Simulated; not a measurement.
# Sb_O (0) in a 96-atom cell of TiO2 (Pbcn)

Aim: the structure, spin and electronic states of Sb_O in TiO2 (Pbcn) with charge 0. The model is a cell of 96 host atoms with 1 O taken out and 1 Sb put in.

Calculated with an electronic-structure code; plane-wave PAW DFT, r2SCAN; relaxation and single points of a defect supercell.

### 1. Starting point

The cell holds 96 atoms: 32 Ti, 63 O and 1 Sb. Its edges and angles: a = 9.092 Å, b = 11.028 Å, c = 9.789 Å, α = 90.0°, β = 90.0°, γ = 90.0°. It derives from TiO2 (space group Pbcn). Nearest the centre at fractional (0.386, 0.559, 0.540): Sb47 at 0.00 Å, Ti39 at 1.87 Å, Ti76 at 1.95 Å, Ti62 at 2.10 Å, O54 at 2.58 Å, O94 at 2.66 Å, O17 at 2.76 Å, O41 at 2.76 Å.

Known beforehand: the electronic dielectric constant, (8.12, 6.56, 7.66), and the static one, (96.87, 32.60, 88.33), computed on the host (DFPT, PBEsol, on the r2SCAN cell), and a cell off the functional's own equilibrium shifts the ionic part.

The cell's shortest repeat is 9.1 Å.

Spin is on, and the cell's moment is fixed at 1 μB.

### 2. Relaxing the atoms, r2SCAN

Each atom starts 0.05 Å or so off its site in a random direction. Forces are taken at one point at (¼, ¼, ¼). The electron count is odd, so at least one spin is unpaired; this run locks the moment at 1 μB.

File q0_M1.relax/input.yaml:

```yaml
crystal:
  lattice:
    - [9.09219236, 0.0, 0.0]
    - [0.0, 11.02767219, 0.0]
    - [0.0, 0.0, 9.78926936]
  atoms:
    - { symbol: Ti, position: [0.25, 0.33790918, 0.375] }
    - { symbol: Ti, position: [0.0, 0.41209082, 0.125] }
[... 3 atom lines left out ...]
    - { symbol: O, position: [0.11443544, 0.44091944, 0.45958336] }
    - { symbol: O, position: [0.38556456, 0.44091944, 0.29041664] }
[... 1 atom line left out ...]
    - { symbol: O, position: [0.36443544, 0.19091944, 0.29041664] }
[... 2 atom lines left out ...]
    - { symbol: O, position: [0.13556456, 0.19091944, 0.45958336] }
    - { symbol: Ti, position: [0.25, 0.33790918, 0.875] }
    - { symbol: Ti, position: [0.0, 0.41209082, 0.625] }
    - { symbol: Ti, position: [0.25, 0.16209082, 0.625] }
[... 1 atom line left out ...]
    - { symbol: O, position: [0.36443544, 0.30908056, 0.54041664] }
[... 1 atom line left out ...]
    - { symbol: O, position: [0.38556456, 0.44091944, 0.79041664] }
    - { symbol: O, position: [0.13556456, 0.30908056, 0.70958336] }
    - { symbol: O, position: [0.36443544, 0.19091944, 0.79041664] }
[... 3 atom lines left out ...]
    - { symbol: Ti, position: [0.25, 0.83790918, 0.375] }
[... 1 atom line left out ...]
    - { symbol: Ti, position: [0.25, 0.66209082, 0.125] }
    - { symbol: Ti, position: [0.0, 0.58790918, 0.375] }
[... 4 atom lines left out ...]
    - { symbol: O, position: [0.36443544, 0.69091944, 0.29041664] }
    - { symbol: O, position: [0.11443544, 0.55908056, 0.20958336] }
[... 1 atom line left out ...]
    - { symbol: O, position: [0.13556456, 0.69091944, 0.45958336] }
    - { symbol: Ti, position: [0.25, 0.83790918, 0.875] }
[... 1 atom line left out ...]
    - { symbol: Ti, position: [0.25, 0.66209082, 0.625] }
    - { symbol: Ti, position: [0.0, 0.58790918, 0.875] }
    - { symbol: O, position: [0.36443544, 0.80908056, 0.54041664] }
[... 2 atom lines left out ...]
    - { symbol: O, position: [0.13556456, 0.80908056, 0.70958336] }
    - { symbol: O, position: [0.36443544, 0.69091944, 0.79041664] }
    - { symbol: O, position: [0.11443544, 0.55908056, 0.70958336] }
    - { symbol: Sb, position: [0.38556456, 0.55908056, 0.54041664] }
[... 1 atom line left out ...]
    - { symbol: Ti, position: [0.75, 0.33790918, 0.375] }
    - { symbol: Ti, position: [0.5, 0.41209082, 0.125] }
[... 3 atom lines left out ...]
    - { symbol: O, position: [0.61443544, 0.44091944, 0.45958336] }
[... 1 atom line left out ...]
    - { symbol: O, position: [0.63556456, 0.30908056, 0.20958336] }
[... 3 atom lines left out ...]
    - { symbol: O, position: [0.63556456, 0.19091944, 0.45958336] }
[... 1 atom line left out ...]
    - { symbol: Ti, position: [0.5, 0.41209082, 0.625] }
[... 3 atom lines left out ...]
    - { symbol: O, position: [0.61443544, 0.44091944, 0.95958336] }
[... 1 atom line left out ...]
    - { symbol: O, position: [0.63556456, 0.30908056, 0.70958336] }
[... 4 atom lines left out ...]
    - { symbol: Ti, position: [0.75, 0.83790918, 0.375] }
[... 2 atom lines left out ...]
    - { symbol: Ti, position: [0.5, 0.58790918, 0.375] }
[... 1 atom line left out ...]
    - { symbol: O, position: [0.61443544, 0.94091944, 0.45958336] }
[... 3 atom lines left out ...]
    - { symbol: O, position: [0.61443544, 0.55908056, 0.20958336] }
[... 1 atom line left out ...]
    - { symbol: O, position: [0.63556456, 0.69091944, 0.45958336] }
[... 1 atom line left out ...]
    - { symbol: Ti, position: [0.5, 0.91209082, 0.625] }
    - { symbol: Ti, position: [0.75, 0.66209082, 0.625] }
    - { symbol: Ti, position: [0.5, 0.58790918, 0.875] }
[... 3 atom lines left out ...]
    - { symbol: O, position: [0.63556456, 0.80908056, 0.70958336] }
[... 1 atom line left out ...]
    - { symbol: O, position: [0.61443544, 0.55908056, 0.70958336] }
    - { symbol: O, position: [0.88556456, 0.55908056, 0.54041664] }
    - { symbol: O, position: [0.63556456, 0.69091944, 0.95958336] }
  host:
    repeats: [2, 2, 2]
    atoms:
      - { symbol: Ti, position: [0.5, 0.67581836, 0.75] }
      - { symbol: Ti, position: [0.0, 0.82418164, 0.25] }
      # ... 10 more atoms of the perfect host
basis:
  ecutwfc: 500
  xc_grid: 2
hamiltonian:
  xc: r2scan
  pseudopotentials: { kind: paw, paw: { folder: soft_1 } }
kpoints:
  mp_grid: { grid: [1, 1, 1], shift: [0.25, 0.25, 0.25] }
magnetization:
  spin_polarized: true
  initial_magnetization: 1
  spin_locking: { lock_magnetization: hard }
scf:
  occupations: { method: fixed }
  max_iter: 60
output:
  forces: true
  charged_corrections:
    epsilon: [8.12, 6.56, 7.66]
    static_epsilon: [96.87, 32.6, 88.33]
    defect_position: [0.385565, 0.559081, 0.540417]
relax:
  f_tol: 0.02
  max_steps: 80
  random_displacement: { amplitude: 0.05, seed: 6658 }
checkpoint:
  write: "../q0_M1.relax.run"
  compress: false
  write_wavefunctions: true
  write_every: 100000
```

Started as:

```sh
$ dft run input.yaml --threads 8 --pin off --max-ram 15073MiB --backend cpu --events-out ev --progress --plain --runs-dir out
```

Numbers of over 12 decimals in the logs are rounded to 6 here.

Output:

```text
[... repeated set-up lines and file paths are left out, and long positions are rounded to six places ...]
Warning: This run holds its total moment fixed (magnetization.spin_locking.lock_magnetization: hard) and mixes its density by anderson or broyden (scf.mixing.algorithm, typed or taken by auto). [...]
Engine: dft, aarch64-unknown-linux-gnu
Pseudopotentials: kind: paw
Pseudopotential: Ti, paw, valence charge 12, recommended cutoff 500 eV (meta_gga), soft_1/Ti.paw
Pseudopotential: O, paw, valence charge 6, recommended cutoff 500 eV (meta_gga), soft_1/O.paw
Pseudopotential: Sb, paw, valence charge 15, recommended cutoff 500 eV (meta_gga), soft_1/Sb.paw
Functional definition: r2SCAN
  parameter k0 = 0.174
  parameter k1 = 0.065
  parameter a1 = 4.9479
  exchange = r2scan_x(k0 = k0, k1 = k1, a1 = a1)
  correlation = r2scan_c
Crystal: 96 atoms, lattice volume = 981.528 Å³
Basis set: ecut = 500 eV, 24899 PW (Γ), exchange–correlation on 144×162×144 points (8 copies of the dense FFT grid, shifted against one another)
Bands: 485, of which v1, the nominal top of the filled ones, is band 389 counted from 1 (388 counted from 0)
Symmetry: 1 space group operations
k-points: 1
Non-local potential: Ti, projectors of the file, l = 0: 3, l = 1: 2, l = 2: 3, l = 3: 1
Non-local potential: O, projectors of the file, l = 0: 2, l = 1: 2, l = 2: 1
Non-local potential: Sb, projectors of the file, l = 0: 2, l = 1: 2, l = 2: 2, l = 3: 1
PAW form: soft (Blöchl's): semilocal exchange-correlation on the pseudo side does not see the compensation charge
PAW frozen core: Ti, regenerated for the run's functional (the file was generated under x = pbe(κ = 0.804, μ = 0.219515), c = pbe(β = 0.066725))
PAW frozen core: O, regenerated for the run's functional (the file was generated under x = pbe(κ = 0.804, μ = 0.219515), c = pbe(β = 0.066725))
PAW frozen core: Sb, regenerated for the run's functional (the file was generated under x = pbe(κ = 0.804, μ = 0.219515), c = pbe(β = 0.066725))
PAW one-centre angular grid: Ti, 590 points (default); XC on 160 Gauss nodes
PAW one-centre angular grid: O, 302 points (default); XC on 160 Gauss nodes
PAW one-centre angular grid: Sb, 590 points (default); XC on 160 Gauss nodes
Initial density: superposition of atomic densities (chi_scale 0.1, normalization cell, long waves kept (reshape's long-wave potential 0.67 eV rms))
Starting moments: Σ|m| = 1 μB on 96 of 96 sites
Initial wavefunctions: pseudopotential atomic-orbital guess
Functional: x = r2scan, c = r2scan; τ floored in thin density (d = 2e-4 eV/Å³)
SCF iter   1: F=—  HF=-122599.348481 eV  |F-HF|=—  |Δ(HF+E_count)|=         —  Δρ=5.59e-2 (↑5.55e-2 ↓5.59e-2)  dr2=3.23e2  dr2_τ=3.13e0  dr2_m=7.36e-2  M=1.000 μB ∫|m|=1.046 μB  β_m=1.20  ethr=3.10e-3  ⟨swp⟩=4.0  Hψ=3234  notcnv=0  defer=186
preconditioner: auto → Resta (q_TF=auto, 2.624 Å⁻¹)  ε∞=7.3  [insulator: Δε(μ)=0.043 eV  Ē_g=10.643 eV  n_scr=286 (ndim 8)  ℏωp=26.8 eV  f_vac=0.000  ε∞_Penn≈7.3]
spin=Collinear: Resta preconditioning applied to the charge; magnetization (m = ρ↑ − ρ↓) channel mixes plain (no charge-response kernel on spin).
SCF iter   2: F=—  HF=-122586.649464 eV  |F-HF|=—  |Δ(HF+E_count)|=    1.27e1  Δρ=3.01e-2 (↑2.87e-2 ↓3.01e-2)  dr2=3.63e1  dr2_τ=1.04e0  dr2_m=1.55e-1  M=1.000 μB ∫|m|=1.293 μB  β_m=1.20  ethr=3.10e-3  ⟨swp⟩=3.0  Hψ=1769  notcnv=0  defer=187  κ⁻¹=1.0e0(r=1)
SCF iter   3: F=—  HF=-122586.843682 eV  |F-HF|=—  |Δ(HF+E_count)|=   1.94e-1  Δρ=1.87e-2 (↑1.86e-2 ↓1.87e-2)  dr2=1.38e1  dr2_τ=1.56e-1  dr2_m=6.20e-3  M=1.000 μB ∫|m|=1.230 μB  β_m=1.20  ethr=3.10e-3  ⟨swp⟩=2.5  Hψ=1597  notcnv=0  defer=186  κ⁻¹=2.6e-2(r=2)
SCF iter   4: F=—  HF=-122587.471491 eV  |F-HF|=—  |Δ(HF+E_count)|=   6.28e-1  Δρ=1.11e-2 (↑1.09e-2 ↓1.11e-2)  dr2=4.38e0  dr2_τ=5.51e-2  dr2_m=3.34e-3  M=1.000 μB ∫|m|=1.217 μB  β_m=1.20  ethr=1.78e-3  ⟨swp⟩=4.5  Hψ=2061  notcnv=0  defer=185  κ⁻¹=2.8e-3(r=3)
SCF iter   5: F=—  HF=-122587.617096 eV  |F-HF|=—  |Δ(HF+E_count)|=   1.46e-1  Δρ=4.76e-3 (↑4.76e-3 ↓4.72e-3)  dr2=7.42e-1  dr2_τ=1.08e-2  dr2_m=3.76e-3  M=1.000 μB ∫|m|=1.194 μB  β_m=1.20  ethr=5.64e-4  ⟨swp⟩=3.5  Hψ=1915  notcnv=0  defer=187  κ⁻¹=8.9e-4(r=4)
SCF iter   6: F=—  HF=-122587.649883 eV  |F-HF|=—  |Δ(HF+E_count)|=   3.28e-2  Δρ=2.02e-3 (↑2.02e-3 ↓2.02e-3)  dr2=1.38e-1  dr2_τ=2.36e-3  dr2_m=5.63e-4  M=1.000 μB ∫|m|=1.178 μB  β_m=1.20  ethr=9.54e-5  ⟨swp⟩=4.0  Hψ=1195  notcnv=0  defer=189  κ⁻¹=3.5e-4(r=5)
SCF iter   7: F=—  HF=-122587.668781 eV  |F-HF|=—  |Δ(HF+E_count)|=   1.89e-2  Δρ=1.22e-3 (↑1.20e-3 ↓1.22e-3)  dr2=5.37e-2  dr2_τ=8.09e-4  dr2_m=6.87e-5  M=1.000 μB ∫|m|=1.178 μB  β_m=1.20  ethr=1.77e-5  ⟨swp⟩=2.5  Hψ=1595  notcnv=0  defer=188  κ⁻¹=4.6e-5(r=6)
SCF iter   8: F=—  HF=-122587.679549 eV  |F-HF|=—  |Δ(HF+E_count)|=   1.08e-2  Δρ=5.79e-4 (↑5.74e-4 ↓5.79e-4)  dr2=1.12e-2  dr2_τ=1.83e-4  dr2_m=4.04e-5  M=1.000 μB ∫|m|=1.180 μB  β_m=1.20  ethr=6.91e-6  ⟨swp⟩=3.5  Hψ=1518  notcnv=0  defer=189  κ⁻¹=6.8e-6(r=7)
SCF iter   9: F=—  HF=-122587.680822 eV  |F-HF|=—  |Δ(HF+E_count)|=   1.27e-3  Δρ=2.91e-4 (↑2.91e-4 ↓2.77e-4)  dr2=2.24e-3  dr2_τ=3.81e-5  dr2_m=1.89e-5  M=1.000 μB ∫|m|=1.181 μB  β_m=1.20  ethr=1.44e-6  ⟨swp⟩=3.0  Hψ=1514  notcnv=0  defer=189  κ⁻¹=2.2e-6(r=8)
SCF iter  10: F=—  HF=-122587.682828 eV  |F-HF|=—  |Δ(HF+E_count)|=   2.01e-3  Δρ=1.39e-4 (↑1.39e-4 ↓1.39e-4)  dr2=5.55e-4  dr2_τ=9.98e-6  dr2_m=5.10e-6  M=1.000 μB ∫|m|=1.180 μB  β_m=1.20  ethr=2.88e-7  ⟨swp⟩=2.5  Hψ=1688  notcnv=0  defer=189  κ⁻¹=1.7e-5(r=8)
SCF iter  11: F=—  HF=-122587.682966 eV  |F-HF|=—  |Δ(HF+E_count)|=   1.38e-4  Δρ=7.22e-5 (↑7.02e-5 ↓7.22e-5)  dr2=1.37e-4  dr2_τ=2.47e-6  dr2_m=4.97e-7  M=1.000 μB ∫|m|=1.180 μB  β_m=1.20  ethr=7.14e-8  ⟨swp⟩=3.0  Hψ=1513  notcnv=0  defer=189  κ⁻¹=6.7e-6(r=8)
SCF iter  12: F=—  HF=-122587.683010 eV  |F-HF|=—  |Δ(HF+E_count)|=   4.36e-5  Δρ=3.67e-5 (↑3.67e-5 ↓3.42e-5)  dr2=3.80e-5  dr2_τ=5.11e-7  dr2_m=1.57e-7  M=1.000 μB ∫|m|=1.180 μB  β_m=1.20  ethr=1.76e-8  ⟨swp⟩=2.0  Hψ=1509  notcnv=0  defer=189  κ⁻¹=6.5e-6(r=8)
SCF iter  13: F=-122587.683021 eV  HF=-122587.683020 eV  |F-HF|=1.88e-7  |Δ(HF+E_count)|=   1.05e-5  Δρ=1.52e-5 (↑1.52e-5 ↓1.36e-5)  dr2=6.78e-6  dr2_τ=7.43e-8  dr2_m=6.14e-8  M=1.000 μB ∫|m|=1.180 μB  ethr=1.29e-9  ⟨swp⟩=2.0  Hψ=3226  notcnv=0
SCF 1 converged in 13 iterations: F = -122587.683021 eV  dr2 = 6.78e-6
  greatest PAW one-centre occupation: 1.004 electrons in one spin orbital (limit 2), on the Ti atom at site 38 (counted from 0), in its partial waves of l = 1
[...]
SCF iter   2: F=—  HF=-122604.893776 eV  |F-HF|=—  |Δ(HF+E_count)|=   2.48e-3  Δρ=1.41e-4 (↑1.41e-4 ↓1.28e-4)  dr2=5.82e-4  dr2_τ=6.93e-6  dr2_m=2.33e-6  M=1.000 μB ∫|m|=1.276 μB  β_m=1.20  ethr=1.59e-7  ⟨swp⟩=2.0  Hψ=1790  notcnv=0  defer=157  κ⁻¹=1.0e0(r=1)
SCF iter   3: F=—  HF=-122604.893753 eV  |F-HF|=—  |Δ(HF+E_count)|=   2.34e-5  Δρ=8.29e-5 (↑7.88e-5 ↓8.29e-5)  dr2=1.32e-4  dr2_τ=3.22e-6  dr2_m=3.19e-6  M=1.000 μB ∫|m|=1.276 μB  β_m=1.20  ethr=7.49e-8  ⟨swp⟩=2.5  Hψ=1542  notcnv=0  defer=153  κ⁻¹=1.2e-1(r=2)
SCF iter   4: F=—  HF=-122604.893791 eV  |F-HF|=—  |Δ(HF+E_count)|=   3.84e-5  Δρ=5.02e-5 (↑4.94e-5 ↓5.02e-5)  dr2=5.35e-5  dr2_τ=1.02e-6  dr2_m=8.25e-8  M=1.000 μB ∫|m|=1.276 μB  β_m=1.20  ethr=1.69e-8  ⟨swp⟩=2.0  Hψ=1541  notcnv=0  defer=153  κ⁻¹=7.7e-3(r=3)
SCF iter   5: F=—  HF=-122604.895541 eV  |F-HF|=—  |Δ(HF+E_count)|=   1.75e-3  Δρ=2.84e-5 (↑2.84e-5 ↓1.84e-5)  dr2=1.46e-5  dr2_τ=3.31e-7  dr2_m=1.25e-6  M=1.000 μB ∫|m|=1.276 μB  β_m=1.20  ethr=6.88e-9  ⟨swp⟩=2.5  Hψ=1542  notcnv=0  defer=153  κ⁻¹=1.9e-3(r=4)
SCF iter   6: F=—  HF=-122604.895543 eV  |F-HF|=—  |Δ(HF+E_count)|=   2.31e-6  Δρ=9.68e-6 (↑9.68e-6 ↓8.97e-6)  dr2=2.57e-6  dr2_τ=4.35e-8  dr2_m=1.75e-8  M=1.000 μB ∫|m|=1.276 μB  β_m=1.20  ethr=1.88e-9  ⟨swp⟩=3.0  Hψ=1544  notcnv=0  defer=153  κ⁻¹=3.4e-4(r=5)
SCF iter   7: F=—  HF=-122604.895544 eV  |F-HF|=—  |Δ(HF+E_count)|=   4.18e-7  Δρ=5.39e-6 (↑5.39e-6 ↓5.37e-6)  dr2=6.98e-7  dr2_τ=1.59e-8  dr2_m=3.66e-9  M=1.000 μB ∫|m|=1.276 μB  β_m=1.20  ethr=3.30e-10  ⟨swp⟩=2.0  Hψ=1541  notcnv=0  defer=153  κ⁻¹=8.8e-5(r=6)
SCF iter   8: F=—  HF=-122604.895544 eV  |F-HF|=—  |Δ(HF+E_count)|=   1.30e-7  Δρ=2.60e-6 (↑2.54e-6 ↓2.60e-6)  dr2=1.57e-7  dr2_τ=3.66e-9  dr2_m=1.38e-9  M=1.000 μB ∫|m|=1.276 μB  β_m=1.20  ethr=8.98e-11  ⟨swp⟩=2.0  Hψ=1541  notcnv=0  defer=153  κ⁻¹=3.5e-5(r=7)
SCF iter   9: F=-122604.895544 eV  HF=-122604.895544 eV  |F-HF|=7.10e-9  |Δ(HF+E_count)|=   4.52e-8  Δρ=1.13e-6 (↑1.13e-6 ↓1.08e-6)  dr2=2.95e-8  dr2_τ=6.76e-10  dr2_m=2.20e-10  M=1.000 μB ∫|m|=1.276 μB  ethr=1.29e-11  ⟨swp⟩=5.0  Hψ=2867  notcnv=0
SCF 24 converged in 9 iterations: F = -122604.895544 eV  dr2 = 2.95e-8
relax step  24: F+E_penalty+E_count = -122604.89554403 eV  Δ(F+E_penalty+E_count) = -2.346e-4 eV  max|allowed force component| = 2.000e-2 eV/Å  Δτ_max = 0.0067 Å  (9 SCF iters, accepted)
NSCF: frozen V_eff on 1 k-points
the band table was solved once a step of the walk had ended and its energy, with any forces and stress, was formed, with the checks that follow a solve (3639 applications of the Hamiltonian). They found nothing against the state; [...]
iter 1 solved again at ethr=3.77e-12 eV; its pass at ethr=3.10e-3 eV (dr2=2.93e-8 eV) is discarded
SCF iter   1: F=—  HF=-122604.895544 eV  |F-HF|=—  |Δ(HF+E_count)|=         —  Δρ=1.13e-6 (↑1.13e-6 ↓1.08e-6)  dr2=2.95e-8  dr2_τ=6.76e-10  dr2_m=2.20e-10  M=1.000 μB ∫|m|=1.276 μB  β_m=1.20  ethr=3.77e-12  ⟨swp⟩=2.0  Hψ=3388  notcnv=0
SCF iter   2: F=-122604.895544 eV  HF=-122604.895544 eV  |F-HF|=5.49e-9  |Δ(HF+E_count)|=   6.34e-9  Δρ=8.09e-7 (↑8.06e-7 ↓8.09e-7)  dr2=1.68e-8  dr2_τ=3.31e-10  dr2_m=1.71e-11  M=1.000 μB ∫|m|=1.276 μB  ethr=3.77e-12  ⟨swp⟩=3.0  Hψ=1735  notcnv=0
SCF 25 converged in 2 iterations: F = -122604.895544 eV  dr2 = 1.68e-8
NSCF: frozen V_eff on 1 k-points
the band table was solved once a step of the walk had ended and its energy, with any forces and stress, was formed, with the checks that follow a solve (2753 applications of the Hamiltonian). They found nothing against the state; [...]
SCF converged after 2 iterations
Stability not checked: this state was not tested for a lower state beside it, because the mixer in use, unlike msr1, does not test its closes by its own steps (another_mixer; see scf.mixing.algorithm and scf.lower_state_search)
Magnetization: 1.0000 μB (389.0000 up, 388.0000 down)
Absolute magnetization: 1.2731 μB (∫|ρ↑−ρ↓|, with the PAW one-centre terms)
Spin contamination: 0.0070 ħ² per cell (⟨S²⟩ above its minimum at these occupations)
Per-site moments (μB) at R_I (Å): [(0.00321431, 0.780634), (0.00104591, 0.769203), (0.00327604, 0.760339), [... 93 left out ...]
Free energy (F): -122604.895544 eV
Harris-Foulkes:  -122604.895544 eV  (|F-HF|=5.49e-9)
Internal energy: -122604.895544 eV  (E = F + TS)
E sigma→0 (E₀):  -122604.895544 eV
Fermi energy:    11.754978 (↑ 11.754978, ↓ 11.329807) eV
--- Per-component energies (eV) ---
  E_band       = -6703.020348
  E_kinetic    = 19839.706126
  E_local      = -50030.810108  (includes V_loc(G=0)·N_el)
  E_nonlocal   = 5447.540168
  E_hartree    = 18933.186738
  E_xc         = -8218.911019
  E_vxc        = -11773.436691  (∫ρ·V_xc dr)
  E_paw        = -48485.304972  (= ΣΔE_a)
  E_vpaw       = -8803.933299  (= ΣTr[D̂ρ^β])
  E_aug_tail   = 0.016547  (compensation charges beyond the density's cutoff)
  E_vtau       = 751.527067  (kinetic-family band-sum trace: ∫τ·v_τ [+ j·A + Jᵃ·Aᵃ] dr)
  E_ewald      = -60080.702185
  E_core_change = -9.616838  (= ΣΔE_core)
  E_smearing   = -0.000000  (= −TS)
  E_closure    = 0.000000  (closes the sum)
  Σ components = -122604.895544   (vs F -122604.895544, Δ=0.00e0)
--- Forces (eV/Å), atoms counted from 1 ---
  atom   1  Ti    -0.00141509     0.00372525     0.00060811
  atom   2  Ti     0.00201780    -0.00262433    -0.00354491
  [... 4 atoms left out ...]
  atom   7  O     -0.00208445    -0.00206975     0.00019814
  [... 9 atoms left out ...]
  atom  17  O      0.00250864    -0.01311373     0.00085520
  [... 1 atom left out ...]
  atom  19  O     -0.00068323    -0.00074934     0.00353325
  [... 19 atoms left out ...]
  atom  39  Ti    -0.00485273     0.00593264    -0.01016681
  [... 1 atom left out ...]
  atom  41  O     -0.00086171    -0.00273424     0.00144116
  [... 5 atoms left out ...]
  atom  47  Sb    -0.00344637     0.01998819     0.00485603
  [... 6 atoms left out ...]
  atom  54  O      0.00220343    -0.00337802    -0.00228516
  [... 7 atoms left out ...]
  atom  62  Ti    -0.00445305    -0.00443276    -0.00052765
  [... 13 atoms left out ...]
  atom  76  Ti    -0.00445876     0.00310631     0.00188053
  [... 17 atoms left out ...]
  atom  94  O     -0.00039036     0.00302415     0.00152755
  [... 2 atoms left out ...]
  max |Σ_I F_I| component: 3.66e-3 eV/Å
--- Band table (eV) ---
  k-point 0 ↑: bands = ["-49.7862", "-49.6881", "-49.6404", "-49.6195", [... 477 left out ...] "14.0762", "14.1330", "14.1700", "14.6120"]
  k-point 0 ↓: bands = ["-49.7818", "-49.6842", "-49.6332", "-49.6172", [... 477 left out ...] "14.1182", "14.2027", "14.3730", "14.6330"]
--- Relaxed structure (24 steps of the walk, 20 accepted, 0 SCFs on fresh bases) ---
  F+E_penalty+E_count = -122604.89554403 eV   max|allowed force component| = 2.000e-2 eV/Å
  atoms:
    - { symbol: Ti, position: [0.258494, 0.321878, 0.361411] }
    - { symbol: Ti, position: [0.006170, 0.413166, 0.121068] }
    [... 4 atoms left out ...]
    - { symbol: O, position: [0.388502, 0.435923, 0.281594] }
    [... 9 atoms left out ...]
    - { symbol: O, position: [0.370753, 0.296391, 0.530035] }
    [... 1 atom left out ...]
    - { symbol: O, position: [0.388676, 0.437680, 0.796766] }
    [... 19 atoms left out ...]
    - { symbol: Ti, position: [0.202493, 0.709771, 0.642142] }
    [... 1 atom left out ...]
    - { symbol: O, position: [0.352672, 0.812191, 0.545498] }
    [... 5 atoms left out ...]
    - { symbol: Sb, position: [0.335278, 0.532689, 0.543256] }
    [... 6 atoms left out ...]
    - { symbol: O, position: [0.630748, 0.443564, 0.443166] }
    [... 7 atoms left out ...]
    - { symbol: Ti, position: [0.536608, 0.382675, 0.597020] }
    [... 13 atoms left out ...]
    - { symbol: Ti, position: [0.521952, 0.595686, 0.349872] }
    [... 17 atoms left out ...]
    - { symbol: O, position: [0.605949, 0.552012, 0.695464] }
    [... 2 atoms left out ...]
```

It took 22 min on 8 threads of Arm Neoverse V2, shared host; peak memory 6.8 GiB.

(Continued in part 2 of 2.)

[Logs are printed without paths, hosts, clocks, repeated set-up lines and the standing remarks that a program may print on its own settings, such as how far it seeks lower states.]

[Hosts, paths, dates, database ids (printed as entryN), source tags and the programs' standing remarks are cut or masked in the printed files.]

[A defect's name tells the site on which it was built; relaxed atoms can leave that site.]

[For some hosts the program warned that the k-mesh of the response run may be too coarse for force constants and the static dielectric constant; such warnings are not shown here.]
